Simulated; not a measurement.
# Polarisability and absorbance of two-dimensional PbF4 (model structure), part 2 of 2

Aim: how much light one layer of PbF4 (model structure) absorbs, and at which energies. The cell was made here by substitution or stacking, whether or not such a phase is known.

DFT, PBE, plane-wave PAW, default files, scalar-relativistic, independent-particle optical response without local fields.

So far: Starting point; Relaxation.

## 3. Ground state and bands

First the ground state: is it a metal or has it a gap?

This step: DFT, PBE, plane-wave PAW, default files, scalar-relativistic, ground state.

The cell differs from the one that the last finished run ended in (c 31.447 → 18.960 Å).

input.yaml

```yaml
crystal:
  lattice:
    - [4.3852995065, 0.0, 0.0]
    - [4.3852995065, 4.3852995065, 0.0]
    - [0.0, 0.0, 18.96]
  atoms:
    - { symbol: Pb, position: [0.0, 0.0, 0.5] }
    - { symbol: F, position: [0.5, 0.5, 0.5] }
    - { symbol: F, position: [0.5, 0.0, 0.5] }
    - { symbol: F, position: [0.0, 0.0, 0.6044207312] }
    - { symbol: F, position: [0.0, 0.0, 0.3955792688] }
kpoints:
  mp_grid: { grid: [9, 9, 1] }
  band_path:
    path: [[0.5, 0.0, 0.0], [0.0, 0.0, 0.0], [0.5, 0.5, 0.0], [0.5, 0.0, 0.0]]
    npoints: 20
scf:
  occupations: { method: fermi_dirac, width: 0.05 }
  n_extra_bands: 9
hamiltonian:
  xc: pbe
  pseudopotentials: { kind: paw }
output:
  forces: true
  stress: true
  populations: true
  write_bands: true
  write_density: true
  write_potential: true
  elf: true
  volumetric_format: npy
```

Launch:

```
$ dft run input.yaml --threads 4 --pin off --max-ram 8192MiB --backend cpu --events-out ev --progress --plain --runs-dir out
```

Numbers of over 12 decimals in the logs are rounded to 6 here.

The log of the run:

```text
[...]
Crystal: 5 atoms, lattice volume = 364.617 Å³
Basis set: ecut = 420 eV, 7215 PW (Γ), exchange–correlation on 60×90×256 points (8 copies of the dense FFT grid, shifted against one another)
Bands: 30, of which v1, the nominal top of the filled ones, is band 21 counted from 1 (20 counted from 0)
Symmetry: 16 space group operations
[...]
k-points: 15 of 81
[...]
SCF iter   1: F=—  HF=-15137.864123 eV  |F-HF|=—  |Δ(HF+E_count)|=         —  Δρ=2.33e-3  dr2=1.08e-2  ethr=1.77e-3  ⟨swp⟩=7.3  Hψ=2506  notcnv=0  defer=17
[...]
SCF iter   7: F=-15137.866279 eV  HF=-15137.866279 eV  |F-HF|=9.13e-9  |Δ(HF+E_count)|=   4.84e-7  Δρ=2.23e-6  dr2=1.06e-8  ethr=2.38e-10  ⟨swp⟩=17.4  Hψ=3822  notcnv=0
SCF 1 converged in 7 iterations: F = -15137.866279 eV  dr2 = 1.06e-8
[...]
NSCF: frozen V_eff on 61 k-points
WARN: The output density's exchange-correlation potential varies sharply where the density is thin. Do not read a vacuum level from v_tot or v_xc, or from such a field of the output density. On a cell that repeats whose density bears no net charge and no dipole along the vacuum's axis use v_es (v_loc + v_h of the components); under efield.dipole_correction with no amplitude use v_es + v_field, which holds any externa [...]
SCF converged after 7 iterations
Free energy (F): -15137.866279 eV
[...]
Internal energy: -15137.866279 eV  (E = F + TS)
E sigma→0 (E₀):  -15137.866279 eV
Fermi energy:    -6.644092 eV
[...]
--- Forces (eV/Å), atoms counted from 1 ---
  atom   1  Pb     0.00000000    -0.00000000     0.00000000
  atom   2  F      0.00000000     0.00000000     0.00000000
  atom   3  F      0.00000000     0.00000000     0.00000000
  atom   4  F      0.00000000     0.00000000     0.00148367
  atom   5  F      0.00000000     0.00000000    -0.00148367
  max |Σ_I F_I| component: 4.80e-28 eV/Å
--- Stress (GPa, compression-positive) ---
        0.021285       0.000000       0.000000
        0.000000       0.021285       0.000000
        0.000000       0.000000       0.002439
  P = ⅓ Tr σ = 0.0150 GPa (0.150 kbar)
--- Band table (eV; the first three rows and the last of 15) ---
  k-point 0: bands = [... 17 lower, -8.3092, -8.3092, -8.1936, -8.1936, -5.4365, 1.2935, 1.4391, 2.5590, ... 5 higher]
  k-point 1: bands = [... 17 lower, -8.3202, -8.3098, -8.1926, -8.1718, -5.3440, 1.3777, 1.5085, 2.6142, ... 5 higher]
  k-point 2: bands = [... 17 lower, -8.3482, -8.3117, -8.1901, -8.1213, -5.0553, 1.5851, 1.6263, 2.5734, ... 5 higher]
  k-point 14: bands = [... 17 lower, -8.4644, -8.2986, -8.0308, -8.0295, -2.9662, 0.6759, 0.7005, 2.9517, ... 5 higher]
--- Löwdin populations: 5 sites ---
  site symbol       q [e]
     0     Pb     12.0338
     1      F      7.4881
     2      F      7.4881
     3      F      7.3992
     4      F      7.3992
  spilling = 0.004564 (of n_electrons = 42.000000)
```

It took 3.9 s on 4 threads of Intel Xeon Platinum 8488C (Sapphire Rapids), shared host; peak memory 0.92 GiB.

Reading the cycles: dr2 is the Hartree energy of the density residual (eV), the measure of convergence; HF is the Harris–Foulkes estimate of the energy, which meets the free energy F at convergence.

This step gave:

```
free energy                  : -15137.8663 eV
Fermi energy                 : -6.644 eV
gap by band count            : 2.593 eV
electrons                    : 42
symmetry operations          : 16
gap on the k-mesh            : 2.593 eV
gap on the path              : 2.589 eV
least direct gap on the path : 2.757 eV
```

There is a gap, 2.59 eV on the path, so no carriers' term is needed.

Electronic bands along the path, in eV, zero at the Fermi level; v1 is the highest filled band, c1 the lowest empty one:

```tsv
point	v4	v3	v2	v1	c1	c2	c3	c4
M	-1.82	-1.64	-1.38	-1.38	3.83	7.22	7.22	9.62
halfway	-1.72	-1.70	-1.47	-1.45	2.15	8.33	8.73	8.81
Γ	-1.67	-1.67	-1.55	-1.55	1.21	7.94	8.08	9.20
halfway	-1.71	-1.67	-1.54	-1.46	1.69	8.19	8.36	9.20
X	-1.83	-1.67	-1.54	-1.39	2.56	7.21	9.27	10.01
halfway	-1.83	-1.69	-1.46	-1.38	3.00	7.23	8.73	9.44
M	-1.82	-1.64	-1.38	-1.38	3.83	7.22	7.22	9.62
```

Valence density in the ca plane at fractional y = 0.000, with atoms of Pb and F within 0.2 Å of it. It is the smooth field of the valence electrons, not physical close to the nuclei.

Ten steps, logarithmic in the rise over the least value, from '0' (0 e/Å³) to '9' (11 e/Å³), each cell a mean:
```
00000000000000026974588746884100000000000000
00000000000000013542356423442000000000000000
00000000000000000111233211110000000000000000
00000000000000000001367410000000000000000000
00000000000000000001599720000000000000000000
00000000000000000001488620000000000000000000
00000000000000000001245310000000000000000000
00000000000000001221244322221000000000000000
00000000000000015763477634763000000000000000
00000000000000037985689756995100000000000000
```
Atoms in or near the plane, at fractional coordinates: Pb at (0.50, 0.00), F at (0.50, 0.50), F at (0.60, 0.00), F at (0.40, 0.00).

ELF in the ca plane at fractional y = 0.000, with atoms of Pb and F within 0.2 Å of it. It is the smooth field of the valence electrons, not physical close to the nuclei.

Ten even steps from '0' (0.00) to '9' (0.81), each cell a mean:
```
00000000000000169985310238898300000000000000
00000000000000148972233325996200000000000000
00000000000000013420133201342000000000000000
00000000000000000001688730000000000000000000
00000000000000000004987961000000000000000000
00000000000000000003898950000000000000000000
00000000000000001100366410111000000000000000
00000000000000025741122212664100000000000000
00000000000000159984322327997200000000000000
00000000000000169785200138788300000000000000
```
Atoms in or near the plane, at fractional coordinates: Pb at (0.50, 0.00), F at (0.50, 0.50), F at (0.60, 0.00), F at (0.40, 0.00).

## 4. Spectrum

With the density converged, the vertical transitions are summed over the zone.

This step: DFT, PBE, plane-wave PAW, default files, scalar-relativistic, independent-particle optical response without local fields.

input.yaml, the sections that differ from step 3:

```yaml
kpoints:
  mp_grid: { grid: [9, 9, 1] }
scf:
  occupations: { method: fixed }
output:
  optics:
    e_range: [0, 15]
    de: 0.05
    sigma: 0.15
    nscf_kmesh: { grid: [12, 12, 1] }
    bands: { spectra_wanted_up_to: 15 }
# crystal, hamiltonian: as in step 3
```

The log of the run:

```text
[...]
Crystal: 5 atoms, lattice volume = 364.617 Å³
Basis set: ecut = 420 eV, 7215 PW (Γ)
Bands: 26, of which v1, the nominal top of the filled ones, is band 21 counted from 1 (20 counted from 0)
Symmetry: 16 space group operations
[...]
k-points: 15 of 81
[...]
SCF iter   1: F=—  HF=-15137.863843 eV  |F-HF|=—  |Δ(HF+E_count)|=         —  Δρ=2.34e-3  dr2=1.11e-2  ethr=1.77e-3  ⟨swp⟩=5.3  Hψ=1728  notcnv=0  defer=37
[...]
SCF iter   9: F=-15137.866480 eV  HF=-15137.866480 eV  |F-HF|=1.09e-11  |Δ(HF+E_count)|=  5.24e-10  Δρ=4.48e-8  dr2=3.03e-12  ethr=1.00e-12  ⟨swp⟩=12.5  Hψ=1963  notcnv=0
SCF 1 converged in 9 iterations: F = -15137.866480 eV  dr2 = 3.03e-12
[...]
output.optics: what the bands over the 59 summed would add to eps1, eps2 and the energy-loss function is held between a lower and an upper bound (10 Lanczos steps). eps1, eps2 and their loss function (loss_summed_bands) are given on every row as the summed bands alone make them. Along an axis, on a row where the two bounds hold the loss function to about 1 % of the greater of itself and 0.5 % of |1/eps|, its cell (loss_completed) is given, with the completed eps1 and eps2 that it is formed of (a cell that is left empty reads nan in the table and null in the record). The two bounds hold it so along every axis on all 301 rows up to 15.000 eV. [rest of the remark cut]
SCF converged after 9 iterations
Free energy (F): -15137.866480 eV
[...]
Internal energy: -15137.866480 eV  (E = F + TS)
E sigma→0 (E₀):  -15137.866480 eV
Fermi energy:    -8.029708 eV
[...]
--- Band table (eV; the first three rows and the last of 15) ---
  k-point 0: bands = [... 17 lower, -8.3094, -8.3094, -8.1937, -8.1937, -5.4367, 1.2904, 1.4352, 2.5478, ... 1 higher]
  k-point 1: bands = [... 17 lower, -8.3204, -8.3099, -8.1927, -8.1720, -5.3443, 1.3747, 1.5047, 2.6046, ... 1 higher]
  k-point 2: bands = [... 17 lower, -8.3484, -8.3118, -8.1903, -8.1214, -5.0555, 1.5820, 1.6234, 2.5710, ... 1 higher]
  k-point 14: bands = [... 17 lower, -8.4646, -8.2989, -8.0310, -8.0297, -2.9663, 0.6757, 0.7003, 2.9516, ... 1 higher]
```

Wall time 18 s (4 threads); peak memory 1.3 GiB.

Numbers from this step:

- static polarisability along x: 0.6589 Å
- onset (0.5 % absorbance, or the direct gap if higher): 3.030 eV
- strongest absorbance peak: 9.127 eV
- peak absorbance: 5.790 %
- least direct gap on the mesh: 2.757 eV
- bands summed: 59
- spectra valid up to: 20.01 eV
- program's estimate of the k-sum error in Im epsilon: 0.07 %
- electrons in the f-sum: 11.48

The absorbance of the free sheet, E ∥ x or y has structure finer than the step of the table below, so its rows give means over 0.5 eV, whole bins alone (the curve runs from 0 to 15 eV). Peaks (eV: height): 4.25: 2.38, 4.95: 2.93, 6.15: 4.54, 9.15: 5.75, 9.85: 4.59, 12.05: 3.31, 14.40: 3.53.

Absorbance of the free sheet, E ∥ x or y against photon energy; means over each step:

```tsv
photon energy (eV)	absorbance of the free sheet, E ∥ x or y (%)
2.0	0
2.5	0.00698
3.0	0.400
3.5	1.03
4.0	1.92
4.5	1.86
5.0	2.24
5.5	0.558
6.0	2.89
6.5	2.16
7.0	0.965
7.5	0.239
8.0	0.0263
8.5	0.0586
9.0	3.64
9.5	4.10
10.0	4.19
10.5	3.70
11.0	2.55
11.5	2.43
12.0	3.12
12.5	2.44
13.0	2.54
13.5	2.30
14.0	2.08
14.5	3.32
```

Im polarisability per area, E ∥ x or y against photon energy; read off at these points:

```tsv
photon energy (eV)	Im polarisability per area, E ∥ x or y (Å)
2.500	6.5e-5
2.750	0.0362
3.000	0.251
3.250	0.271
3.500	0.467
3.750	0.657
4.000	0.753
4.250	0.900
4.500	0.634
4.750	0.567
4.950	0.958
5.000	0.920
5.250	0.361
5.500	0.133
5.750	0.102
6.000	0.925
6.150	1.22
6.250	1.01
6.500	0.477
6.750	0.306
7.000	0.215
7.250	0.149
7.500	0.0305
7.750	0.00603
8.000	0.00517
8.250	0.00432
8.500	0.00362
8.750	0.0668
9.000	0.783
9.100	1.05
9.250	0.869
9.500	0.648
9.750	0.760
9.800	0.768
10.000	0.704
10.250	0.577
10.500	0.617
10.750	0.498
11.000	0.393
11.250	0.230
11.500	0.377
11.750	0.374
12.000	0.444
12.250	0.416
12.500	0.293
12.750	0.276
13.000	0.334
13.250	0.304
13.500	0.251
13.750	0.291
14.000	0.188
14.250	0.336
14.500	0.380
14.750	0.332
15.000	0.289
```

Re polarisability per area, E ∥ x or y against photon energy:

```tsv
photon energy (eV)	Re polarisability per area, E ∥ x or y (Å)
0.0	0.659
0.5	0.663
1.0	0.678
1.5	0.706
2.0	0.755
2.5	0.858
3.0	1.02
3.5	1.12
4.0	0.845
4.5	0.334
5.0	0.173
5.5	0.280
6.0	0.947
6.5	-0.112
7.0	0.0516
7.5	0.167
8.0	0.394
8.5	0.634
9.0	1.15
9.5	0.403
10.0	0.137
10.5	0.0579
11.0	-0.0696
11.5	0.212
12.0	0.146
12.5	0.0430
13.0	0.132
13.5	0.140
14.0	0.183
14.5	0.155
15.0	0.164
```

## 5. Static response with local fields

Perturbation theory gives the static response with local fields and the functional's kernel, and it needs no empty bands.

This step: DFT, PBE, plane-wave PAW, default files, scalar-relativistic, static field response by perturbation theory with local fields.

input.yaml, the sections that differ from step 4:

```yaml
crystal:
  lattice:
    - [4.3852995065, 0.0, 0.0]
    - [4.3852995065, 4.3852995065, 0.0]
    - [0.0, 0.0, 18.96]
  atoms:
    - { symbol: Pb, position: [0.0, 0.0, 0.5] }
    - { symbol: F, position: [0.5, 0.5, 0.5] }
    - { symbol: F, position: [0.5, 0.0, 0.5] }
    - { symbol: F, position: [0.0, 0.0, 0.6044207312] }
    - { symbol: F, position: [0.0, 0.0, 0.3955792688] }
  periodic: [true, true, false]
dielectric: {}
# kpoints, scf, hamiltonian: as in step 4
# output: removed
```

The log of the run:

```text
[...]
Warning: crystal.symmetry: narrowed to the stabiliser of the run's FFT grids — unitary ops 16 → 8. A dielectric: run reduces its k-points by its symmetry operations and, unless it solves one direction alone, fills in the field directions that it does not solve by them, which is exact only for operations that map its FFT grids onto themselves: under any other, a row that it fills in would bear another direction's share of the grids' error, or an atom's Born charges a like atom's. Excluded: 8 operations. The run can therefore solve more perturbations, solve them on more k-points, or both, and cost more. [rest of the remark cut]
[...]
Crystal: 5 atoms, lattice volume = 609.989 Å³
Basis set: ecut = 420 eV, 11995 PW (Γ), exchange–correlation on 60×120×432 points (8 copies of the dense FFT grid, shifted against one another)
Bands: 26, of which v1, the nominal top of the filled ones, is band 21 counted from 1 (20 counted from 0)
Symmetry: 16 space group operations
k-points: 25 of 81 (irreducible under 2 space group operations, time reversal used)
[...]
SCF iter   1: F=—  HF=-15137.864300 eV  |F-HF|=—  |Δ(HF+E_count)|=         —  Δρ=1.81e-3  dr2=1.10e-2  ethr=1.77e-3  ⟨swp⟩=6.8  Hψ=3342  notcnv=0  defer=71
[...]
SCF iter   9: F=-15137.866138 eV  HF=-15137.866138 eV  |F-HF|=3.29e-10  |Δ(HF+E_count)|=   1.04e-8  Δρ=1.70e-7  dr2=8.47e-11  ethr=1.00e-12  ⟨swp⟩=23.3  Hψ=4487  notcnv=0
the search or the solves at the SCF's close seem to have found levels that the self-consistency loop had missed (the run counts 2). By its estimate they hold under 1e-12 electrons; where the run keeps them, the occupations were computed again with them
SCF 1 converged in 9 iterations: F = -15137.866138 eV  dr2 = 8.47e-11
[...]
DFPT response loops at Γ: preconditioner auto → none (the input reference at scf.mixing.eps_inf says where Resta's filter doesn't serve); β = 0.50; Broyden in place of MSR1
── the response to a field inside a basis, on 10×10×1 k-points: an SCF that follows is theirs, and a resumed run solves both again ──
Bands: 22, of which v1, the nominal top of the filled ones, is band 21 counted from 1 (20 counted from 0)
k-points: 30 of 100 (irreducible under 4 space group operations)
[...]
Eigensolver: Dense (30 Hₖ)
SCF iter   1: F=—  HF=-15137.850464 eV  |F-HF|=—  |Δ(HF+E_count)|=         —  Δρ=1.47e-4  dr2=3.52e-5  ethr=1.00e-1
[...]
SCF iter   5: F=-15137.850456 eV  HF=-15137.850456 eV  |F-HF|=1.18e-8  |Δ(HF+E_count)|=   1.72e-7  Δρ=1.77e-6  dr2=1.90e-8  ethr=2.13e-9
SCF 1 converged in 5 iterations: F = -15137.850456 eV  dr2 = 1.90e-8
[...]
SCF converged after 9 iterations
Free energy (F): -15137.866138 eV
[...]
Internal energy: -15137.866138 eV  (E = F + TS)
E sigma→0 (E₀):  -15137.866138 eV
Fermi energy:    -10.509601 eV
[...]
--- Band table (eV; the first three rows and the last of 25) ---
  k-point 0: bands = [... 17 lower, -10.7892, -10.7892, -10.6736, -10.6736, -7.9165, -1.1879 (-1.1879°), -1.0383 (-1.0383°), 0.1585, ... 1 higher]
  k-point 1: bands = [... 17 lower, -10.8003, -10.7899, -10.6726, -10.6519, -7.8241, -1.1036 (-1.1036°), -0.9692 (-0.9692°), 0.2111, ... 1 higher]
  k-point 2: bands = [... 17 lower, -10.8282, -10.7917, -10.6702, -10.6013, -7.5354, -0.8942 (-0.8942°), -0.8549 (-0.8549°), 0.1217, ... 1 higher]
  k-point 24: bands = [... 17 lower, -10.9121, -10.7961, -10.6658, -10.5156, -6.6312, -1.8269, 0.0186 (0.0186°), 0.8929, ... 1 higher]
  ° read free of the cell's end (the report's vacuum.weakly_bound_levels)
--- Dielectric response (ions clamped): 3 representative field directions + reference, inside a basis on a mesh of 100 k-points (Σ response iterations 18) ---
  ε∞ (high-frequency dielectric tensor):
        1.248264     0.000000     0.000000
        0.000000     1.248264     0.000000
        0.000000     0.000000     1.097239
  α∞ (the layer's polarisability for a field applied outside it; Å, Gaussian; ε∞ is over the cell's 31.719 Å):
        0.626654     0.000000     0.000000
        0.000000     0.626654     0.000000
        0.000000     0.000000     0.245445
  Born effective charges Z* (e; rows j = field, columns β = displacement):
    site 0:
         4.42370   -0.00000   -0.00000
        -0.00000    4.42370   -0.00000
         0.00000    0.00000    1.20600
    site 1:
        -0.58581   -0.00000   -0.00000
        -0.00000   -2.66479   -0.00000
         0.00000    0.00000   -0.20412
    site 2:
        -2.66479   -0.00000   -0.00000
        -0.00000   -0.58581   -0.00000
         0.00000    0.00000   -0.20412
    site 3:
        -0.58656    0.00000   -0.00000
         0.00000   -0.58656    0.00000
        -0.00000   -0.00000   -0.39888
    site 4:
        -0.58656    0.00000    0.00000
         0.00000   -0.58656   -0.00000
        -0.00000    0.00000   -0.39888
  Z* charge neutrality: 1.347e-3 e pre-enforcement
  solved inside a basis spanned on kpoints, on 10×10×1 k-points, its susceptibility summed on 14×10×1: ε∞ is read to err by 1.6e-3, Z* by 1.7e-2 e (field_mesh: kpoints solves on kpoints); Z* is corrected for what the basis lacks
```

The job ended after 56 s (4 threads; peak memory 2.6 GiB; 3.5 min of CPU time).

Numbers from this step:

- static polarisability along x: 0.6267 Å

Polarisability per area with local fields (Å):

```
0.6267 0.0000 0.0000
0.0000 0.6267 0.0000
0.0000 0.0000 0.2454
```

Diagonal elements. Born, by row:

```tsv
atom	Z*xx (e)	Z*yy (e)	Z*zz (e)
Pb1	4.424	4.424	1.206
F2	-0.586	-2.665	-0.204
F3	-2.665	-0.586	-0.204
F4	-0.587	-0.587	-0.399
F5	-0.587	-0.587	-0.399
```

The principal values of the polarisability per area with local fields are 0.2454, 0.6267 and 0.6267 Å.

## 6. Outcome

| Quantity | Value |
| --- | --- |
| gap on the path | 2.59 eV |
| least direct gap on the path | 2.76 eV |
| static polarisability along x | 0.659 Å |
| onset (0.5 % absorbance, or the direct gap if higher) | 3.03 eV |
| strongest absorbance peak | 9.13 eV |
| peak absorbance | 5.79 % |
| static polarisability along x (static response with local fields) | 0.627 Å |

In words: At this level (PBE, independent particles) the PbF4 sheet has a static in-plane polarisability of 0.66 Å (0.63 Å with local fields) and absorbs 0.0 % of green light at normal incidence. The gap is indirect (2.59 eV), so absorption without phonons can begin only at the direct gap of 2.76 eV. In the base run the highest peak of the absorbance is 5.8 % of normally incident light, at 9.13 eV (E ∥ x, up to 15 eV). With local fields and the functional's kernel the static response is 0.627 against 0.659 for independent particles (-5 %). In the base spectrum excitons and phonon-assisted transitions are missing, and so are local fields; PBE gaps are as a rule too small, which pulls the onset down and the polarisability up, while the missing spin-orbit coupling works the other way with such heavy atoms. In the base run ε includes the program's bounded estimate of what the bands above those summed add. Spin-orbit coupling is left out although heavy atoms are present. In the base run the cell is 19.0 Å high, and the in-plane polarisability is (ε − 1) times that height over 4π; a run in another cell uses its own height.

[Logs are printed without paths, hosts, clocks, repeated set-up lines and the standing remarks that a program may print on its own settings, such as how far it seeks lower states.]

[Hosts, paths, dates, database ids (printed as entryN), source tags and the programs' standing remarks are cut or masked in the printed files.]
